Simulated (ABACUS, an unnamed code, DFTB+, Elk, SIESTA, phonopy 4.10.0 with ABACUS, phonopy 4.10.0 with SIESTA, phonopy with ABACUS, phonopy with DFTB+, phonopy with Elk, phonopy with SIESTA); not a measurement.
# Li2O (Fm-3m): zone-centre modes from displaced atoms

Wanted: relaxed cell and Γ modes of Li2O (Fm-3m), from more than one program.

Main program and level: ABACUS 3.10.1; DFT PBE, scalar-relativistic, plane waves, PseudoDojo norm-conserving pseudopotentials (first level).

Most raw output is cut from this account.

### Step 1. Starting point

Symmetry: Fm-3m, No. 225, cubic system. The conventional cell has a = 4.610 Å, b = 4.610 Å, c = 4.610 Å, α = 90.00°, β = 90.00°, γ = 90.00°. Nearest to Li lie 4 O at 2.00 Å. Nearest to O lie 8 Li at 2.00 Å. Farther neighbours and most contacts between anions are not listed.

### Step 2. A probe with smearing

A cheap run with smearing and empty bands tells whether the crystal has a gap, which sets the smearing width and the k meshes later on.

This step: DFT PBE, scalar-relativistic, plane waves, PAW; PAW set soft_1 (unnamed code).

input.yaml reads:

```yaml
crystal:
  lattice:
    - [-2.305, 0.0, 2.305]
    - [0.0, 2.305, 2.305]
    - [-2.305, 2.305, 0.0]
  atoms:
    - { symbol: Li, position: [0.75, 0.75, 0.75] }
    - { symbol: Li, position: [0.25, 0.25, 0.25] }
    - { symbol: O, position: [0.0, 0.0, 0.0] }
kpoints:
  mp_grid: { grid: [6, 6, 6] }
hamiltonian:
  xc: pbe
  pseudopotentials: { kind: paw, paw: { folder: soft_1 } }
scf:
  occupations: { method: gaussian, width: 0.1 }
output:
  forces: true
  stress: true
  eigenvalues: true
```

Run with:

```sh
$ dft run input.yaml --threads 2 --pin off --max-ram 5120MiB --backend cpu --events-out ev --progress --plain --runs-dir out
```

The job ended after 11 s (2 threads of Intel Xeon 6975P-C (Granite Rapids), shared host; peak memory 0.28 GiB).

Worked out from the results:

```yaml
pressure: 0.7911 GPa
gap_on_the_k_mesh: 5.005 eV
volume_per_atom: 8.164 Å³
```

A gap of 5.0 eV opens on this mesh, so the crystal is taken as an insulator; the start stands at 0.79 GPa.

### Step 3. Relaxing the cell, ABACUS PBE

A level has its own equilibrium cell, which is sought here; levels that aren't relaxed below take the first one's cell. Plane waves with PseudoDojo NC potentials: the basis doesn't move with the atoms and converges with the cutoff.

This step: DFT PBE, scalar-relativistic, plane waves, PseudoDojo norm-conserving pseudopotentials (ABACUS 3.10.1).

relax.py reads:

```python
import os
import numpy as np
from ase.io import read, write
import re
import subprocess
from ase.calculators.calculator import Calculator, all_changes
from ase.data import atomic_masses, atomic_numbers
from ase.units import Bohr, GPa
from ase.constraints import FixSymmetry
from ase.optimize import BFGS
from ase.filters import FrechetCellFilter

INPUT = """INPUT_PARAMETERS
calculation scf
basis_type pw
dft_functional pbe
ecutwfc 88.0
pseudo_dir ../pseudo
smearing_method gauss
smearing_sigma 0.002
scf_thr 1e-10
scf_nmax 200
mixing_type broyden
mixing_beta 0.5
symmetry 1
cal_force 1
cal_stress 1
"""
KPT = "K_POINTS\n0\nGamma\n8 8 8 0 0 0\n"


class Abacus(Calculator):
    implemented_properties = ['energy', 'free_energy', 'forces', 'stress']

    def calculate(self, atoms=None, properties=None, system_changes=all_changes):
        super().calculate(atoms, properties, system_changes)
        a, d = self.atoms, self.directory
        elements = list(dict.fromkeys(a.symbols))
        stru = 'ATOMIC_SPECIES\n' + ''.join(f'{e} {atomic_masses[atomic_numbers[e]]:.4f} {e}.upf\n' for e in elements)
        stru += f'\nLATTICE_CONSTANT\n{1 / Bohr:.10f}\n\nLATTICE_VECTORS\n' + ''.join('%.10f %.10f %.10f\n' % tuple(v) for v in a.cell)
        stru += '\nATOMIC_POSITIONS\nDirect\n'
        for e in elements:
            x = a.get_scaled_positions(wrap=False)[a.symbols == e]
            stru += f'\n{e}\n0.0\n{len(x)}\n' + ''.join('%.10f %.10f %.10f 1 1 1\n' % tuple(v) for v in x)
        os.makedirs(d, exist_ok=True)
        for name, text in (('INPUT', INPUT), ('KPT', KPT), ('STRU', stru)):
            open(f'{d}/{name}', 'w').write(text)
        subprocess.run('abacus > abacus.out', shell=True, cwd=d, check=True)
        log = open(f'{d}/OUT.ABACUS/running_scf.log').read()
        if 'convergence has not been achieved' in log:
            raise RuntimeError('SCF not converged')
        rows = lambda head, n, k: np.array([l.split()[-3:] for l in log.split(head)[-1].split('\n') if len(l.split()) == k and re.search(r'\d\.\d', l)][:n], float)
        self.results['energy'] = self.results['free_energy'] = float(re.findall(r'!FINAL_ETOT_IS\s+(\S+)', log)[-1])
        self.results['forces'] = rows('TOTAL-FORCE (eV/Angstrom)', len(a), 4)
        if 'TOTAL-STRESS' in log:
            self.results['stress'] = -rows('TOTAL-STRESS (KBAR)', 3, 3).flat[[0, 4, 8, 5, 2, 1]] * 0.1 * GPa


def calculator(label):
    return Abacus(directory=label)

atoms = read('POSCAR')
atoms.set_constraint(FixSymmetry(atoms, symprec=1e-3))
atoms.calc = calculator('relax')
opt = BFGS(FrechetCellFilter(atoms), trajectory='relax.traj')
if not opt.run(fmax=0.002, steps=80):
    raise RuntimeError('relaxation not converged')
print('cell', atoms.cell.cellpar().round(4), 'volume per atom', round(atoms.get_volume() / len(atoms), 4))
```

POSCAR reads:

```
Li O 
 1.0000000000000000
    -2.3050000000000002    0.0000000000000000    2.3050000000000002
     0.0000000000000000    2.3050000000000002    2.3050000000000002
    -2.3050000000000002    2.3050000000000002    0.0000000000000000
 Li  O  
   2   1
Direct
  0.7500000000000000  0.7500000000000000  0.7500000000000000
  0.2500000000000000  0.2500000000000000  0.2500000000000000
 -0.0000000000000000  0.0000000000000000 -0.0000000000000000
```

Run with:

```sh
$ OMP_NUM_THREADS=2 python relax.py
```

Step by step:

```
step  energy less that of the first step (eV)  volume (Å³)
   1                                   0.0000        24.49
   2                                   0.0000        24.50
   3                                  -0.0004        24.69
```

```
conventional cell, symmetrised  before  after  change
                         a (Å)   4.610  4.622  +0.3 %
                         b (Å)   4.610  4.622  +0.3 %
                         c (Å)   4.610  4.622  +0.3 %
              volume (Å³/atom)    8.16   8.23  +0.8 %
```

The relaxed structure:

```xyz
3
Lattice="-2.3111 0.0000 2.3111 0.0000 2.3111 2.3111 -2.3111 2.3111 0.0000" Properties=species:S:1:pos:R:3 pbc="T T T"
Li   -3.4667    3.4667    3.4667
Li   -1.1556    1.1556    1.1556
O     0.0000    0.0000    0.0000
```

Worked out from the results:

```yaml
volume_per_atom: 8.230 Å³
```

The cutoff is raised for this step, since the stress converges more slowly than the forces and a low one would shrink the cell.

### Step 4. Displaced cells, ABACUS PBE (own cell)

At the zone centre all cells move alike, so single atoms of the unit cell are moved, by 0.01 Å along the few directions that symmetry leaves unlike.

forces.py, as its differences from relax.py of step 3:

```diff
@@ -8,5 +8,3 @@
 from ase.units import Bohr, GPa
-from ase.constraints import FixSymmetry
-from ase.optimize import BFGS
-from ase.filters import FrechetCellFilter
+from glob import glob
 
@@ -16,3 +14,3 @@
 dft_functional pbe
-ecutwfc 88.0
+ecutwfc 72.0
 pseudo_dir ../pseudo
@@ -26,3 +24,3 @@
 cal_force 1
-cal_stress 1
+cal_stress 0
 """
@@ -61,8 +59,8 @@
 
-atoms = read('POSCAR')
-atoms.set_constraint(FixSymmetry(atoms, symprec=1e-3))
-atoms.calc = calculator('relax')
-opt = BFGS(FrechetCellFilter(atoms), trajectory='relax.traj')
-if not opt.run(fmax=0.002, steps=80):
-    raise RuntimeError('relaxation not converged')
-print('cell', atoms.cell.cellpar().round(4), 'volume per atom', round(atoms.get_volume() / len(atoms), 4))
+forces = []
+for name in sorted(glob('POSCAR-*')):
+    atoms = read(name, format='vasp')
+    atoms.calc = calculator(name.replace('POSCAR', 'disp'))
+    forces.append(atoms.get_forces())
+    print(name, 'energy', round(atoms.get_potential_energy(), 6), 'eV  largest force', round(float(abs(forces[-1]).max()), 5), 'eV/A', flush=True)
+np.save('forces.npy', np.array(forces))
```

POSCAR reads:

```
Li O 
 1.0000000000000000
    -2.3111184999999992    0.0000000000000000    2.3111184999999992
     0.0000000000000000    2.3111184999999996    2.3111184999999992
    -2.3111184999999992    2.3111184999999996    0.0000000000000000
 Li  O  
   2   1
Direct
  0.7500000000000000  0.7500000000000000  0.7500000000000000
  0.2500000000000000  0.2500000000000000  0.2500000000000000
 -0.0000000000000000  0.0000000000000000 -0.0000000000000000
```

displace.py reads:

```python
import phonopy
from phonopy.interface.calculator import read_crystal_structure, write_supercells_with_displacements

cell, info = read_crystal_structure('POSCAR', interface_mode='vasp')
ph = phonopy.Phonopy(cell, supercell_matrix=[1, 1, 1], primitive_matrix='P')
ph.generate_displacements(distance=0.01)
write_supercells_with_displacements('vasp', ph.supercell, ph.supercells_with_displacements)
ph.save('phonopy_disp.yaml')
print(len(ph.supercells_with_displacements), 'displaced supercells of', len(ph.supercell), 'atoms')
```

Run with:

```sh
$ python displace.py
$ OMP_NUM_THREADS=2 python forces.py
```

Worked out from the results:

```
net force left over, by displaced cell : 0, 0 eV/Å
```

The largest force components lie between 0.033 and 0.035 eV/Å.

### Step 5. Force constants by phonopy, ABACUS PBE (own cell)

Forces over shifts give the constants, symmetry fills in the rest, and the drift of the forces is removed so that the acoustic modes vanish at Γ.

phonons.py reads:

```python
import numpy as np
import phonopy

ph = phonopy.load('phonopy_disp.yaml', produce_fc=False, is_nac=False)
f = np.load('forces.npy')
ph.forces = f - f.mean(axis=1, keepdims=True)
ph.produce_force_constants()
ph.symmetrize_force_constants()
ph.run_qpoints([[0, 0, 0]])
print('THz', np.round(ph.qpoints.frequencies[0], 3))
ph.set_irreps([0, 0, 0], degeneracy_tolerance=0.05)
ph.show_irreps()
```

Run with:

```sh
$ python phonons.py
```

Numbers from this step:

* highest optical zone-centre mode (no LO-TO term): 521.6 cm⁻¹
* lowest optical zone-centre mode: 426.2 cm⁻¹

No LO-TO term; unit eigenvectors of the mass-weighted matrix. Modes at Γ, with each element's share of the kinetic energy:

```
mode  frequency (cm⁻¹)  symmetry  Li %  O %
   1               0.0       T1u    46   54
   2               0.0       T1u    46   54
   3               0.0       T1u    46   54
   4             426.2       T1u    54   46
   5             426.2       T1u    54   46
   6             426.2       T1u    54   46
   7             521.6       T2g   100    0
   8             521.6       T2g   100    0
   9             521.6       T2g   100    0
```

Displacements in mode 6 (426.2 cm⁻¹), the largest set to 1:
```
Li1  0.00  0.92 -1.00
Li2  0.00  0.92 -1.00
O3   0.00 -0.80  0.87
```

Displacements in mode 9 (521.6 cm⁻¹), the largest set to 1:
```
Li1  0.00  1.00 -0.85
Li2  0.00 -1.00  0.85
O3   0.00  0.00  0.00
```

The lowest optical mode at Γ lies at 426 cm⁻¹.

### Step 6. Relaxing the cell, SIESTA PBE SZP

A level has its own equilibrium cell, which is sought here; levels that aren't relaxed below take the first one's cell. Strictly confined atomic orbitals (SZP) keep the basis small; forces then carry an error of the basis and a ripple from the real-space grid.

This step: DFT PBE, numerical atomic orbitals (SZP), PseudoDojo norm-conserving pseudopotentials converted to PSML (SIESTA 5.4.2).

relax.py reads:

```python
import os
import numpy as np
from ase.io import read, write
from ase.units import Rydberg
from ase.calculators.siesta import Siesta
from ase.calculators.siesta.parameters import Species
from ase.constraints import FixSymmetry
from ase.optimize import BFGS
from ase.filters import FrechetCellFilter

def calculator(label):
    return Siesta(label='siesta', directory=label, command='mpirun -n 2 siesta < PREFIX.fdf > PREFIX.out', xc='PBE', basis_set='SZP',
                  energy_shift=0.005 * Rydberg, mesh_cutoff=800 * Rydberg, spin='non-polarized', pseudo_path=os.path.abspath('pseudo'), symlink_pseudos=True,
                  species=[Species(symbol=e, basis_set='SZP', pseudopotential=e + '.psml') for e in ['Li', 'O']],
                  fdf_arguments={'kgrid.MonkhorstPack': ['8 0 0 0.0', '0 8 0 0.0', '0 0 8 0.0'], 'SCF.DM.Tolerance': 1e-6, 'MaxSCFIterations': 200, 'SCF.MustConverge': True,
                                 'ElectronicTemperature': '0.01 eV', 'SCF.Mixer.Weight': 0.2, 'SCF.Mixer.History': 8, 'Diag.ParallelOverK': True, 'PAO.Polarization.NonPerturbative': True,
                                 'Grid.CellSampling': ['0.5 0.5 0.0', '0.5 0.0 0.5', '0.0 0.5 0.5']})

atoms = read('POSCAR')
atoms.set_constraint(FixSymmetry(atoms, symprec=1e-3))
atoms.calc = calculator('relax')
opt = BFGS(FrechetCellFilter(atoms), trajectory='relax.traj')
if not opt.run(fmax=0.002, steps=80):
    raise RuntimeError('relaxation not converged')
print('cell', atoms.cell.cellpar().round(4), 'volume per atom', round(atoms.get_volume() / len(atoms), 4))
```

POSCAR is that of step 4.

Run with:

```sh
$ python relax.py
```

The steps of the relaxation:

```
step  energy less that of the first step (eV)  largest force (eV/Å)  volume (Å³)
   1                                   0.0000                0.0002        24.69
   2                                  -0.0001                0.0002        24.71
   3                                  -0.0007                0.0003        24.96
   4                                  -0.0007                0.0003        24.97
```

```
conventional cell, symmetrised  before  after  change
                         a (Å)   4.622  4.640  +0.4 %
                         b (Å)   4.622  4.640  +0.4 %
                         c (Å)   4.622  4.640  +0.4 %
              volume (Å³/atom)    8.23   8.32  +1.1 %
```

The relaxed structure:

```cif
data_structure
_symmetry_space_group_name_H-M 'P 1'
_symmetry_Int_Tables_number 1
_cell_length_a 3.2808
_cell_length_b 3.2808
_cell_length_c 3.2808
_cell_angle_alpha 60.000
_cell_angle_beta 60.000
_cell_angle_gamma 60.000
_cell_volume 24.97
loop_
_atom_site_label
_atom_site_type_symbol
_atom_site_fract_x
_atom_site_fract_y
_atom_site_fract_z
_atom_site_occupancy
Li1 Li 0.75000 0.75000 0.75000 1
Li2 Li 0.25000 0.25000 0.25000 1
O3 O 0.00000 0.00000 0.00000 1
```

Worked out from the results:

* volume per atom: 8.324 Å³

Its volume is 1.1 % above that of the first level.

### Step 7. Displaced cells, SIESTA PBE SZP (own cell)

forces.py reads:

```python
import os
import numpy as np
from ase.io import read, write
from ase.units import Rydberg
from ase.calculators.siesta import Siesta
from ase.calculators.siesta.parameters import Species
from glob import glob

def calculator(label):
    return Siesta(label='siesta', directory=label, command='mpirun -n 2 siesta < PREFIX.fdf > PREFIX.out', xc='PBE', basis_set='SZP',
                  energy_shift=0.005 * Rydberg, mesh_cutoff=800 * Rydberg, spin='non-polarized', pseudo_path=os.path.abspath('pseudo'), symlink_pseudos=True,
                  species=[Species(symbol=e, basis_set='SZP', pseudopotential=e + '.psml') for e in ['Li', 'O']],
                  fdf_arguments={'kgrid.MonkhorstPack': ['8 0 0 0.0', '0 8 0 0.0', '0 0 8 0.0'], 'SCF.DM.Tolerance': 1e-6, 'MaxSCFIterations': 200, 'SCF.MustConverge': True,
                                 'ElectronicTemperature': '0.01 eV', 'SCF.Mixer.Weight': 0.2, 'SCF.Mixer.History': 8, 'Diag.ParallelOverK': True, 'PAO.Polarization.NonPerturbative': True,
                                 'Grid.CellSampling': ['0.5 0.5 0.0', '0.5 0.0 0.5', '0.0 0.5 0.5']})

forces = []
for name in sorted(glob('POSCAR-*')):
    atoms = read(name, format='vasp')
    atoms.calc = calculator(name.replace('POSCAR', 'disp'))
    forces.append(atoms.get_forces())
    print(name, 'energy', round(atoms.get_potential_energy(), 6), 'eV  largest force', round(float(abs(forces[-1]).max()), 5), 'eV/A', flush=True)
np.save('forces.npy', np.array(forces))
```

POSCAR reads:

```
Li O 
 1.0000000000000000
    -2.3198963999999993    0.0000000000000000    2.3198963999999989
     0.0000000000000000    2.3198963999999989    2.3198963999999989
    -2.3198963999999993    2.3198963999999984    0.0000000000000000
 Li  O  
   2   1
Direct
  0.7499999999999999  0.7499999999999999  0.7500000000000001
  0.2500000000000001  0.2500000000000000  0.2500000000000000
 -0.0000000000000000  0.0000000000000000 -0.0000000000000000
```

displace.py is that of step 4.

Run with:

```sh
$ python displace.py
$ python forces.py
```

Hardware: 2 MPI ranks.

Worked out from the results:

- net force left over, by displaced cell: 2.40e-4, 4.00e-4 eV/Å

The largest force component is 0.033 eV/Å.

### Step 8. From forces to phonons, SIESTA PBE SZP (own cell)

phonons.py is that of step 5.

Run with:

```sh
$ python phonons.py
```

Numbers from this step:

* highest optical zone-centre mode (no LO-TO term): 527.4 cm⁻¹
* lowest optical zone-centre mode: 407.7 cm⁻¹

No LO-TO term; unit eigenvectors of the mass-weighted matrix. Modes at Γ, with each element's share of the kinetic energy:

```
mode  frequency (cm⁻¹)  symmetry  Li %  O %
   1               0.0       T1u    46   54
   2               0.0       T1u    46   54
   3               0.0       T1u    46   54
   4             407.7       T1u    54   46
   5             407.7       T1u    54   46
   6             407.7       T1u    54   46
   7             527.4       T2g   100    0
   8             527.4       T2g   100    0
   9             527.4       T2g   100    0
```

The highest optical mode goes from 522 cm⁻¹ in the first level to 527 cm⁻¹, in a cell 1.1 % larger.

### Step 9. The two compared: ABACUS PBE PseudoDojo 72 (own cell) and SIESTA PBE SZP (own cell)

Both runs label their modes, so like is set beside like.

Worked out from the results:

| Item | Value |
| --- | --- |
| root-mean-square difference | 13.73 cm⁻¹ |
| largest difference | 18.53 cm⁻¹ |

Optical modes, paired by symmetry label. Frequencies side by side, by row:

```
q (reciprocal lattice)  mode  ABACUS PBE PseudoDojo 72 (own cell) (cm⁻¹)  SIESTA PBE SZP (own cell) (cm⁻¹)
                 0 0 0     4                                       426.2                             407.7
                 0 0 0     5                                       426.2                             407.7
                 0 0 0     6                                       426.2                             407.7
                 0 0 0     7                                       521.6                             527.4
                 0 0 0     8                                       521.6                             527.4
                 0 0 0     9                                       521.6                             527.4
```

The largest difference on the solved modes is 18.5 cm⁻¹, 3.6 % of the first level's highest frequency, on a mode that goes from 426 to 408 cm⁻¹.

(Continued in part 2 of 2.)

[Host names and launcher messages were left out of these logs when they were recorded.]

[Logs are printed without paths, hosts, clocks, repeated set-up lines and the standing remarks that a program may print on its own settings, such as how far it seeks lower states.]

[Hosts, paths, dates, database ids (printed as entryN), source tags and the programs' standing remarks are cut or masked in the printed files.]
